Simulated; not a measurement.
## BaZrO3 (Pm-3m): energy less the reference against volume, fitted and tested on a withheld row

System: BaZrO3 (Pm-3m), 3 O, 1 Zr and 1 Ba in the cell. From the study “BaZrO3 (Pm-3m): zone-centre modes under pressure”.

Method: DFT PBE, scalar-relativistic, plane waves, PAW; PAW set soft_1. Settings shared by all rows: cutoff 420 eV. Spin-orbit coupling is left out, which can matter for the heavy elements here. Only the zone centre was solved, so an instability at another wavevector cannot show here.

Each row is one cell with its response, relaxed at fixed volume as far as symmetry leaves anything free; energies are extrapolated to zero smearing, and E0 is that at rest; shape and atoms are relaxed in each cell where symmetry leaves them free.

Results; the value marked ? is withheld:

```
volume (Å³/atom)  energy less the reference (meV/atom)
          13.597                                 85.30
          13.899                                 52.48
          14.201                                 28.41
          14.503                                 12.15
          14.805                                     ?
          14.956                                  0.72
          15.107                                  0.00
           15.41                                  2.71
          15.712                                 10.51
          16.014                                 22.84
```

Q: Fit the rows given and predict the energy less the reference at volume = 14.805 Å³/atom.

**Law.** Energy against volume follows the Birch–Murnaghan form, which is a polynomial in the Eulerian strain: third order, a cubic in t = (V/14.956)^(−2/3) − 1. In symbols, E = c0 + c1 t + c2 t² + c3 t³, with energy less the reference in meV/atom.

**Fit.** Least squares on 9 rows gives c0 = 0.71751, c1 = 216.188, c2 = 16154 and c3 = 3394.31.

```
volume (Å³/atom)           t  computed     fit  computed − fit
          13.597    0.065569     85.30  85.300           0.000
          13.899    0.050077     52.48  52.480           0.000
          14.201    0.035137     28.41  28.404           0.006
          14.503    0.020716     12.15  12.159          -0.009
          14.956           0      0.72   0.718           0.002
          15.107  -0.0066747      0.00  -0.007           0.007
           15.41   -0.019739      2.71   2.718          -0.008
          15.712    -0.03234     10.51  10.506           0.004
          16.014   -0.044545     22.84  22.841          -0.001
```

The slope vanishes at t = -0.006706, so the minimum lies at V = 14.956 × (1 + t)^(−3/2) = 15.11 Å³/atom. There B = V d²E/dV² = (4/9)(1 + t)² (d²E/dt²) / V = 150 GPa.

**Prediction.** At volume = 14.805 Å³/atom, t = 0.006788, so the law predicts 2.930 meV/atom. The computed value is 2.90 meV/atom, 0.030 below the prediction. The row lies between fitted rows, so this is an interpolation. The miss is 5.8 times the rms residual of the fit, 0.005.

Wall times in the study that this comes from, which may hold more runs than are used here (PBE, BaZrO3, 5 atoms, cutoff 420 eV), all on 4 threads of Arm Neoverse V2, shared host:

| run | k-mesh | runs | wall time |
| --- | --- | --- | --- |
| cell relaxation | 6×6×6 | 1 | 4.3 s |
| cell relaxation | 8×8×8 | 1 | 2.2 s |
| DFPT phonons and Raman tensors | 8×8×8 | 1 | 2.1 min |
| SCF | 8×8×8 | 9 | 0.95 to 1.1 s each |
| DFPT phonons | 8×8×8 | 9 | 44 to 53 s each |

[Logs are printed without paths, hosts, clocks, repeated set-up lines and the standing remarks that a program may print on its own settings, such as how far it seeks lower states.]

[Hosts, paths, dates, database ids (printed as entryN), source tags and the programs' standing remarks are cut or masked in the printed files.]
